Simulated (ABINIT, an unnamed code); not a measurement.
# Excitons of LiHF2 (R-3m): kernels and approximations, part 2 of 3

Wanted: excitons and ε₂ of LiHF2 (R-3m), with cost.

ABINIT 10.8.3.22 (patched build) and the unnamed code; LDA and many-body steps on it, plane waves. Known limits of the many-body steps: not at the basis limit; bindings not settled in the k mesh.

So far. Step 5 (Excitons): The lowest state lies at 11.069 eV, 2.301 eV under the direct gap. Step 6 (Triplet (no exchange term)): The lowest triplet lies at 10.996 eV; without spin-orbit coupling triplets are dark, so no spectrum is read.

**7. Beyond Tamm-Dancoff**

Level of this step: Bethe-Salpeter equation on LDA with a scissors shift, plane waves, norm-conserving pseudopotentials (ABINIT).

run.abi reads:

```
acell 3*1.0 Angstrom
rprim 
  1.466983587415 0.846963369091 4.366688724100
  -1.466983587415 0.846963369091 4.366688724100
  0.000000000000 -1.693926738182 4.366688724100
ntypat 3
znucl 3 1 9
natom 4
typat 1 2 3 3
xred 
  0.000000000000 0.000000000000 0.000000000000
  0.500000000000 0.500000000000 0.500000000000
  0.413301880000 0.413301880000 0.413301880000
  0.586698120000 0.586698120000 0.586698120000
pp_dirpath "pseudos"
pseudos "Li.upf, H.upf, F.upf"
ecut 36
ngkpt 4 4 4
nshiftk 1
shiftk 0 0 0
kptopt 1
chksymbreak 0
istwfk *1
occopt 1
irdwfk 1
optdriver 99
bs_calctype 1
mbpt_sciss 5.065 eV
bs_loband 5
nband 11
bs_exchange_term 1
bs_coulomb_term 11
bs_coupling 1
bs_algorithm 1
bs_freq_mesh 0 17 0.1 eV
zcut 0.15 eV
ecuteps 3.6
ecutwfn 18
inclvkb 2
irdscr 1
indata_prefix "in"
outdata_prefix "out"
tmpdata_prefix "tmp"
```

The run is started by

```bash
$ abinit run.abi > log
```

Numbers of over 12 decimals in the logs are rounded to 6 here.

What it wrote:

```text
.Version 10.8.3.22 of ABINIT. v10.8.2 released Aug 2026.

 Symmetries : space group R-3 m (#166); Bravais hR (rhombohedral)
[... echo of the input left out ...]
== DATASET  1 ==================================================================
-   mpi_nproc: 1, omp_nthreads: -1 (-1 if OMP is not activated)

--- !DatasetInfo
iteration_state: {dtset: 1, }
dimensions: {natom: 4, nkpt: 13, mband: 11, nsppol: 1, nspinor: 1, nspden: 1, mpw: 813, }
cutoff_energies: {ecut:  18.0, pawecutdg:  -1.0, }
electrons: {nelect:   1.80000000E+01, charge:   0.00000000E+00, occopt:   1.00000000E+00, tsmear:   1.00000000E-02, }

 Exciton: Calculation of dielectric properties by solving the Bethe-Salpeter equation
 in frequency domain and reciprocal space on a transitions basis set.
 Based on a program developed by L. Reining, V. Olevano, F. Sottile,
 S. Albrecht, and G. Onida. Incorporated in ABINIT by M. Giantomassi.

.Using double precision arithmetic ; gwpc =  8

[... cell and pseudopotentials left out ...]
--------------------------------------------------------------------------------

 ==== K-mesh for the wavefunctions ====
 Number of points in the irreducible wedge :    13
[... list of points left out ...]
 Together with 12 symmetry operations and time-reversal symmetry
 yields    64 points in the full Brillouin Zone.

 ==== Q-mesh for the screening function ====
 Number of points in the irreducible wedge :    13
[... list of points left out ...]
 Together with 12 symmetry operations and time-reversal symmetry
 yields    64 points in the full Brillouin Zone.

 vcoul_init : cutoff-mode = AUXILIARY_FUNCTION
 q-points for optical limit:   1
     1)      0.000010    0.000020    0.000030
 setmesh: FFT mesh size selected  =    25x   25x   25
          total number of points  =        15625

[...]
q = (  0.000000  0.000000  0.750215) [r.l.u.]
 q = (  0.441209 -0.441209  0.000000) [r.l.u.]
 q = (  0.254732  0.254732 -0.509464) [r.l.u.]
 q = (  1.313322  1.313322  1.313322) [r.l.u.]
 Number of electrons calculated from density =   17.9604; Expected =   18.0000
 average of density, n =  0.081757
 r_s =    1.4293
 omega_plasma =   27.5816 [eV]

. Writing resonant excitonic Hamiltonian on file out_BSR; file size=   0.00 [Gb].
. Writing coupling excitonic Hamiltonian on file out_BSC; file size=   0.00 [Gb].
. Direct diagonalization of the full excitonic Hamiltonian, Matrix size= 1280
. Using LAPACK sequential version to solve FHv = ev with H positive definite.
 First excitonic eigenvalue:   11.07 [eV].
 Last  excitonic eigenvalue:   20.72 [eV].

 GW  direct gap      13.37  0.00 [eV]
 EXC direct gap      11.07  0.00 [eV]
 EXC binding energy   2.30  0.00 [eV]

 Excitonic eigenvalues up to the GW energy gap [eV]
641 ( 11.07  0.00)
642 ( 11.08  0.00)
643 ( 11.35  0.00)
[...]
669 ( 13.34  0.00)
670 ( 13.35  0.00)

 Macroscopic dielectric function:
 omega [eV] <KS_RPA_nlf>  <GW_RPA_nlf>  <BSE>
   0.0000   1.4069   0.0000   1.2856   0.0000   1.3587  -0.0000
   0.1000   1.4069   0.0001   1.2856   0.0000   1.3587   0.0001
   0.2000   1.4070   0.0002   1.2856   0.0001   1.3588   0.0001
[...]
0.8000   1.4088   0.0007   1.2862   0.0002   1.3600   0.0005
   0.9000   1.4094   0.0008   1.2864   0.0003   1.3604   0.0006

 Writing KS-RPA macroscopic dielectric function without local fields to file: out_RPA_NLF_MDF
 Writing GW-RPA macroscopic dielectric function without local fields to file: out_GW_NLF_MDF
 Writing EXC Macroscopic dielectric function to file: out_EXC_MDF

== END DATASET(S) ==============================================================
================================================================================

 -outvars: echo values of variables after computation  --------
           etotal      0.0000000000E+00
            nband          11
             nkpt          13
          spgroup         166
 [... the other variables as echoed above ...]

 Calculation completed.
```

Hardware: 1 MPI rank of Arm Neoverse N1, shared host.

Numbers from this step:

- direct gap of the transition levels: 13.37 eV
- transitions in the window: 640
- lowest state: 11.07 eV
- binding of the lowest state below the direct gap: 2.300 eV
- Coulomb term of one mesh cell: 1.703 eV

The binding is 1.4 times the screened Coulomb term of one mesh cell (1.70 eV), so it is not shown settled.

The lowest state lies at 11.070 eV, 2.300 eV under the direct gap.

The ε₂ has structure finer than the step of the table below, so its rows give means over 0.5 eV, whole bins alone (the curve runs from 0 to 16.9 eV). Peaks (eV: height): BSE 11.40: 4.17, 12.70: 1.55, 15.20: 2.25; no electron-hole interaction 13.60: 0.558, 14.20: 0.643, 15.20: 1.49, 15.70: 1.26, 16.60: 0.997; Kohn-Sham, no shift 8.50: 0.580, 9.10: 0.663, 10.10: 1.52, 13.30: 1.94, 14.90: 1.50.

Mean over the three Cartesian directions of q; broadening 0.15 eV; transition window only. Limits: finite bands, cutoff and mesh; exciton not shown settled in the k mesh. The ε₂ by photon energy; means over each step:

```tsv
photon energy (eV)	BSE	no electron-hole interaction	Kohn-Sham, no shift
0.5	3.3e-4	1.6e-4	4.7e-4
1.0	6.6e-4	3.2e-4	9.7e-4
1.5	9.9e-4	4.9e-4	0.00146
2.0	0.00136	6.4e-4	0.00201
2.5	0.00177	8.3e-4	0.00263
3.0	0.00219	0.00101	0.00331
3.5	0.00265	0.00120	0.00412
4.0	0.00319	0.00142	0.00506
4.5	0.00383	0.00165	0.00622
5.0	0.00456	0.00189	0.00766
5.5	0.00546	0.00218	0.00958
6.0	0.00655	0.00251	0.0123
6.5	0.00792	0.00288	0.0163
7.0	0.00970	0.00329	0.0230
7.5	0.0121	0.00379	0.0377
8.0	0.0155	0.00434	0.103
8.5	0.0205	0.00504	0.417
9.0	0.0285	0.00588	0.457
9.5	0.0430	0.00694	0.503
10.0	0.0745	0.00827	1.05
10.5	0.173	0.0101	1.16
11.0	0.998	0.0126	1.00
11.5	2.85	0.0163	0.836
12.0	0.601	0.0225	1.02
12.5	1.04	0.0354	1.68
13.0	1.19	0.0846	1.67
13.5	0.627	0.399	1.37
14.0	0.531	0.437	1.19
14.5	0.679	0.496	0.819
15.0	1.70	0.950	1.23
15.5	1.01	1.17	1.01
16.0	0.490	1.06	0.416
16.5	0.736	0.851	0.188
```

**8. RPA with local fields (no direct term)**

run.abi, as its differences from that of step 7:

```diff
@@ -28,9 +28,9 @@
 mbpt_sciss 5.065 eV
-bs_loband 5
+bs_loband 4
 nband 11
 bs_exchange_term 1
-bs_coulomb_term 11
-bs_coupling 1
-bs_algorithm 1
-bs_freq_mesh 0 17 0.1 eV
+bs_coulomb_term 0
+bs_coupling 0
+bs_algorithm 2
+bs_freq_mesh 0 19 0.1 eV
 zcut 0.15 eV
@@ -40,2 +40,4 @@
 irdscr 1
+bs_haydock_niter 300
+bs_haydock_tol -0.02 0
 indata_prefix "in"
```

The run is started by

```bash
$ abinit run.abi > log
```

What it wrote:

```text
.Version 10.8.3.22 of ABINIT. v10.8.2 released Aug 2026.

 Symmetries : space group R-3 m (#166); Bravais hR (rhombohedral)
[... echo of the input left out ...]
== DATASET  1 ==================================================================
-   mpi_nproc: 1, omp_nthreads: -1 (-1 if OMP is not activated)

--- !DatasetInfo
iteration_state: {dtset: 1, }
dimensions: {natom: 4, nkpt: 13, mband: 11, nsppol: 1, nspinor: 1, nspden: 1, mpw: 813, }
cutoff_energies: {ecut:  18.0, pawecutdg:  -1.0, }
[...]
0.1000   1.4255   0.0001   1.3000   0.0000   1.2974   0.0000
   0.2000   1.4256   0.0002   1.3001   0.0001   1.2974   0.0001
[...]
0.8000   1.4274   0.0007   1.3007   0.0002   1.2980   0.0002
   0.9000   1.4280   0.0008   1.3009   0.0003   1.2982   0.0003

== END DATASET(S) ==============================================================
================================================================================

 -outvars: echo values of variables after computation  --------
           etotal      0.0000000000E+00
            nband          11
             nkpt          13
          spgroup         166
 [... the other variables as echoed above ...]

 Calculation completed.
```

This step gave:

```yaml
direct_gap_of_the_transition_levels: 13.37 eV
transitions_in_the_window: 768
```

**9. Dielectric constant by perturbation theory**

This step: unnamed code; DFT, LDA, linear response to an electric field, plane waves, PAW.

The response to a uniform field gives ε∞, a yardstick for the screening that GW builds on its mesh.

input.yaml reads:

```yaml
crystal:
  lattice:
    - [1.4669835874, 0.8469633691, 4.3666887241]
    - [-1.4669835874, 0.8469633691, 4.3666887241]
    - [0.0, -1.6939267382, 4.3666887241]
  atoms:
    - { symbol: Li, position: [0.0, 0.0, 0.0] }
    - { symbol: H, position: [0.5, 0.5, 0.5] }
    - { symbol: F, position: [0.41330188, 0.41330188, 0.41330188] }
    - { symbol: F, position: [0.58669812, 0.58669812, 0.58669812] }
kpoints:
  mp_grid: { grid: [8, 8, 8] }
hamiltonian:
  xc: lda
scf:
  occupations: { method: fixed }
dielectric: {}
```

The run is started by

```bash
$ dft run input.yaml --threads 1 --pin off --max-ram 1382MiB --backend cpu --events-out ev --progress --plain --runs-dir out
```

What it wrote:

```text
Engine: dft, aarch64-unknown-linux-gnu
Pseudopotentials: kind: paw
Pseudopotential: Li, paw, valence charge 3, recommended cutoff 420 eV (normal), Li.paw
Pseudopotential: H, paw, valence charge 1, recommended cutoff 420 eV (normal), H.paw
Pseudopotential: F, paw, valence charge 7, recommended cutoff 420 eV (normal), F.paw
Functional definition: SPW92
  exchange = slater_x
  correlation = pw_c
[...]
site 1:
         0.39139    0.00000   -0.00000
         0.00000    0.39139   -0.00000
[...]
site 2:
[...]
0.00000    0.00000   -1.53621
    site 3:
        -0.72929    0.00000    0.00000
         0.00000   -0.72929    0.00000
         0.00000    0.00000   -1.53621
  Z* charge neutrality: 8.796e-6 e pre-enforcement
  k-mesh period / interband length: 23.5 Å / 0.76 Å = 30.99 at k = (0.0000, 0.0000, 0.0000), direct gap 8.289 eV — 14 or more, which is no proof of convergence
[key lines of the parts left out:]
SCF converged after 8 iterations
Free energy (F): -1808.767587 eV
Fermi energy:    -1.134736 eV
```

It took 54 s on 1 thread; peak memory 0.43 GiB.

The field response gives a mean ε∞ of 1.97, which the model screening below takes as its input.

**10. Model screening**

This step: ABINIT 10.8.3.22 (patched build); Bethe-Salpeter equation on LDA with a scissors shift, plane waves, norm-conserving pseudopotentials.

run.abi, as its differences from that of step 8:

```diff
@@ -31,3 +31,3 @@
 bs_exchange_term 1
-bs_coulomb_term 0
+bs_coulomb_term 21
 bs_coupling 0
@@ -39,3 +39,4 @@
 inclvkb 2
-irdscr 1
+mdf_epsinf 1.96
+irdden 1
 bs_haydock_niter 300
```

The run is started by

```bash
$ abinit run.abi > log
```

What it wrote:

```text
.Version 10.8.3.22 of ABINIT. v10.8.2 released Aug 2026.

 Symmetries : space group R-3 m (#166); Bravais hR (rhombohedral)
[... echo of the input left out ...]
== DATASET  1 ==================================================================
-   mpi_nproc: 1, omp_nthreads: -1 (-1 if OMP is not activated)

--- !DatasetInfo
iteration_state: {dtset: 1, }
dimensions: {natom: 4, nkpt: 13, mband: 11, nsppol: 1, nspinor: 1, nspden: 1, mpw: 813, }
cutoff_energies: {ecut:  18.0, pawecutdg:  -1.0, }
[...]
0.1000   1.4255   0.0001   1.3000   0.0000   1.3744   0.0001
   0.2000   1.4256   0.0002   1.3001   0.0001   1.3745   0.0001
[...]
0.8000   1.4274   0.0007   1.3007   0.0002   1.3757   0.0005
   0.9000   1.4280   0.0008   1.3009   0.0003   1.3761   0.0006

== END DATASET(S) ==============================================================
================================================================================

 -outvars: echo values of variables after computation  --------
           etotal      0.0000000000E+00
            nband          11
             nkpt          13
          spgroup         166
 [... the other variables as echoed above ...]

 Calculation completed.
```

This step gave:

- direct gap of the transition levels: 13.37 eV
- transitions in the window: 768
- Coulomb term of one mesh cell: 1.632 eV

The ε₂ has structure finer than the step of the table below, so its rows give means over 0.5 eV, whole bins alone (the curve runs from 0 to 18.9 eV). Peaks (eV: height): BSE 11.50: 4.22, 12.70: 1.68, 15.20: 2.17, 16.90: 0.951; no electron-hole interaction 13.60: 0.558, 14.20: 0.643, 15.20: 1.49, 16.60: 0.997, 17.50: 1.79, 18.30: 1.96; Kohn-Sham, no shift 8.50: 0.580, 9.10: 0.663, 10.10: 1.53, 13.30: 1.95, 14.90: 1.52.

Mean over the three Cartesian directions of q; broadening 0.15 eV; transition window only. Limits: finite bands, cutoff and mesh; exciton not shown settled in the k mesh. Table of ε₂ by photon energy; means over each step:

```tsv
photon energy (eV)	BSE	no electron-hole interaction	Kohn-Sham, no shift
0.5	3.3e-4	1.6e-4	4.7e-4
1.0	6.6e-4	3.2e-4	9.9e-4
1.5	1.0e-3	4.9e-4	0.00152
2.0	0.00136	6.7e-4	0.00208
2.5	0.00176	8.5e-4	0.00267
3.0	0.00219	0.00104	0.00337
3.5	0.00265	0.00122	0.00417
4.0	0.00319	0.00145	0.00513
4.5	0.00381	0.00169	0.00629
5.0	0.00454	0.00193	0.00775
5.5	0.00541	0.00223	0.00972
6.0	0.00649	0.00256	0.0124
6.5	0.00781	0.00293	0.0164
7.0	0.00954	0.00335	0.0232
7.5	0.0118	0.00386	0.0379
8.0	0.0150	0.00443	0.103
8.5	0.0197	0.00512	0.418
9.0	0.0270	0.00597	0.458
9.5	0.0399	0.00703	0.503
10.0	0.0666	0.00839	1.05
10.5	0.142	0.0102	1.17
11.0	0.628	0.0127	1.00
11.5	2.97	0.0165	0.837
12.0	0.748	0.0227	1.02
12.5	1.01	0.0356	1.68
13.0	1.33	0.0849	1.67
13.5	0.746	0.399	1.38
14.0	0.556	0.437	1.19
14.5	0.697	0.496	0.825
15.0	1.52	0.951	1.27
15.5	1.15	1.17	1.05
16.0	0.471	1.06	0.426
16.5	0.704	0.851	0.202
17.0	0.845	0.910	0.172
17.5	0.864	1.67	0.174
18.0	0.605	1.65	0.107
18.5	0.598	1.46	0.149
```

**11. Empty states on the mesh, 6×6×6 mesh, 25 bands**

This step: DFT, LDA, plane waves, norm-conserving pseudopotentials.

run.abi reads:

```
acell 3*1.0 Angstrom
rprim 
  1.466983587415 0.846963369091 4.366688724100
  -1.466983587415 0.846963369091 4.366688724100
  0.000000000000 -1.693926738182 4.366688724100
ntypat 3
znucl 3 1 9
natom 4
typat 1 2 3 3
xred 
  0.000000000000 0.000000000000 0.000000000000
  0.500000000000 0.500000000000 0.500000000000
  0.413301880000 0.413301880000 0.413301880000
  0.586698120000 0.586698120000 0.586698120000
pp_dirpath "pseudos"
pseudos "Li.upf, H.upf, F.upf"
ecut 36
ngkpt 6 6 6
nshiftk 1
shiftk 0.11 0.21 0.31
kptopt 3
chksymbreak 0
iscf -2
irdden 1
istwfk *1
nband 25
nbdbuf 4
tolwfr 1e-09
nstep 60
prtvol 0
indata_prefix "in"
outdata_prefix "out"
tmpdata_prefix "tmp"
```

The run is started by

```bash
$ abinit run.abi > log
```

What it wrote:

```text
.Version 10.8.3.22 of ABINIT. v10.8.2 released Aug 2026.

 Symmetries : space group R-3 m (#166); Bravais hR (rhombohedral)
[... echo of the input left out ...]
== DATASET  1 ==================================================================
-   mpi_nproc: 1, omp_nthreads: -1 (-1 if OMP is not activated)

--- !DatasetInfo
iteration_state: {dtset: 1, }
dimensions: {natom: 4, nkpt: 216, mband: 25, nsppol: 1, nspinor: 1, nspden: 1, mpw: 2295, }
cutoff_energies: {ecut:  36.0, pawecutdg:  -1.0, }
[...]
-0.10864    0.19759    0.36939    0.51640    0.58117    0.63003    0.63024    0.75831
   0.77293    0.84918    0.91834    0.92419    0.98954    0.99424    1.02588    1.07134
   1.18915
 prteigrs : prtvol=0 or 1, do not print more k-points.

== END DATASET(S) ==============================================================
================================================================================

 -outvars: echo values of variables after computation  --------
            nband          25
             nkpt         216
          spgroup         166
 [... the other variables as echoed above ...]

 Calculation completed.
```

This step gave:

```
gap                                                           : 8.142 eV
k of the valence top                                          : -0.4817, -0.465, -0.4483
k of the conduction bottom                                    : 0.0183, 0.035, 0.0517
least direct gap                                              : 8.333 eV
k points computed                                             : 216
lowest point of the top converged band, above the valence top : 27.70 eV
```

On this mesh the gap is 8.142 eV.

**12. Denser, shifted k mesh (6×6×6)**

This step: Bethe-Salpeter equation on LDA with a scissors shift, plane waves, norm-conserving pseudopotentials.

run.abi, as its differences from that of step 11:

```diff
@@ -22,10 +22,23 @@
 chksymbreak 0
-iscf -2
+istwfk *1
+occopt 1
+irdwfk 1
+optdriver 99
+bs_calctype 1
+mbpt_sciss 5.065 eV
+bs_loband 4
+nband 11
+bs_exchange_term 1
+bs_coulomb_term 21
+bs_coupling 0
+bs_algorithm 2
+bs_freq_mesh 0 19 0.1 eV
+zcut 0.15 eV
+ecuteps 3
+ecutwfn 18
+inclvkb 2
+mdf_epsinf 1.96
 irdden 1
-istwfk *1
-nband 25
-nbdbuf 4
-tolwfr 1e-09
-nstep 60
-prtvol 0
+bs_haydock_niter 300
+bs_haydock_tol -0.02 0
 indata_prefix "in"
```

The run is started by

```bash
$ abinit run.abi > log
```

What it wrote:

```text
.Version 10.8.3.22 of ABINIT. v10.8.2 released Aug 2026.

 Symmetries : space group R-3 m (#166); Bravais hR (rhombohedral)
[... echo of the input left out ...]
== DATASET  1 ==================================================================
-   mpi_nproc: 1, omp_nthreads: -1 (-1 if OMP is not activated)

--- !DatasetInfo
iteration_state: {dtset: 1, }
dimensions: {natom: 4, nkpt: 216, mband: 11, nsppol: 1, nspinor: 1, nspden: 1, mpw: 812, }
cutoff_energies: {ecut:  18.0, pawecutdg:  -1.0, }
[...]
0.1000   1.4202   0.0001   1.2968   0.0000   1.3861   0.0001
   0.2000   1.4203   0.0002   1.2969   0.0001   1.3862   0.0001
[...]
0.8000   1.4221   0.0007   1.2975   0.0002   1.3876   0.0006
   0.9000   1.4226   0.0008   1.2976   0.0003   1.3880   0.0006

== END DATASET(S) ==============================================================
================================================================================

 -outvars: echo values of variables after computation  --------
           etotal      0.0000000000E+00
            nband          11
             nkpt         216
          spgroup         166
 [... the other variables as echoed above ...]

 Calculation completed.
```

This step gave:

```yaml
direct_gap_of_the_transition_levels: 13.40 eV
transitions_in_the_window: 2592
coulomb_term_of_one_mesh_cell: 1.088 eV
```

The ε₂ has structure finer than the step of the table below, so its rows give means over 1 eV, whole bins alone (the curve runs from 0 to 18.9 eV). Peaks (eV: height): BSE 11.5: 6.25; no electron-hole interaction 16.3: 1.16, 17.8: 1.63; Kohn-Sham, no shift 11.2: 1.16, 12.8: 1.63, 13.9: 1.40.

Mean over the three Cartesian directions of q; broadening 0.15 eV; transition window only. Limits: finite bands, cutoff and mesh; exciton not shown settled in the k mesh. Table of ε₂ by photon energy; means over each step:

```tsv
photon energy (eV)	BSE	no electron-hole interaction	Kohn-Sham, no shift
1	7.3e-4	3.2e-4	9.5e-4
2	0.00153	6.5e-4	0.00201
3	0.00243	0.00101	0.00328
4	0.00359	0.00142	0.00497
5	0.00515	0.00191	0.00749
6	0.00745	0.00251	0.0118
7	0.0112	0.00329	0.0213
8	0.0181	0.00432	0.0822
9	0.0343	0.00582	0.518
10	0.0944	0.00814	0.847
11	1.64	0.0122	1.07
12	1.70	0.0210	1.19
13	0.662	0.0697	1.46
14	0.910	0.475	1.29
15	0.972	0.847	1.13
16	0.686	1.06	0.471
17	0.619	1.16	0.149
18	0.543	1.48	0.0980
```

(Part 2 of 3 ends here.)

[Paths, hosts, dates, memory and timing lines, banners, echoed tables and standing remarks are left out of the program output.]

[Logs are printed without paths, hosts, clocks, repeated set-up lines and the standing remarks that a program may print on its own settings, such as how far it seeks lower states.]

[Runs of the session that timed out or met a known fault of the program may be left out.]

[Hosts, paths, dates, database ids (printed as entryN), source tags and the programs' standing remarks are cut or masked in the printed files.]

[G0W0 gaps are taken among the corrected bands and points alone; a level outside them can change the order at an edge.]

[Where the unnamed code stands beside ABINIT at settings called matched, ABINIT's density can come from a denser mesh and the files from another edition; pairs whose starting gaps differed by over 0.03 eV were left out, so agreement reads better than it is.]
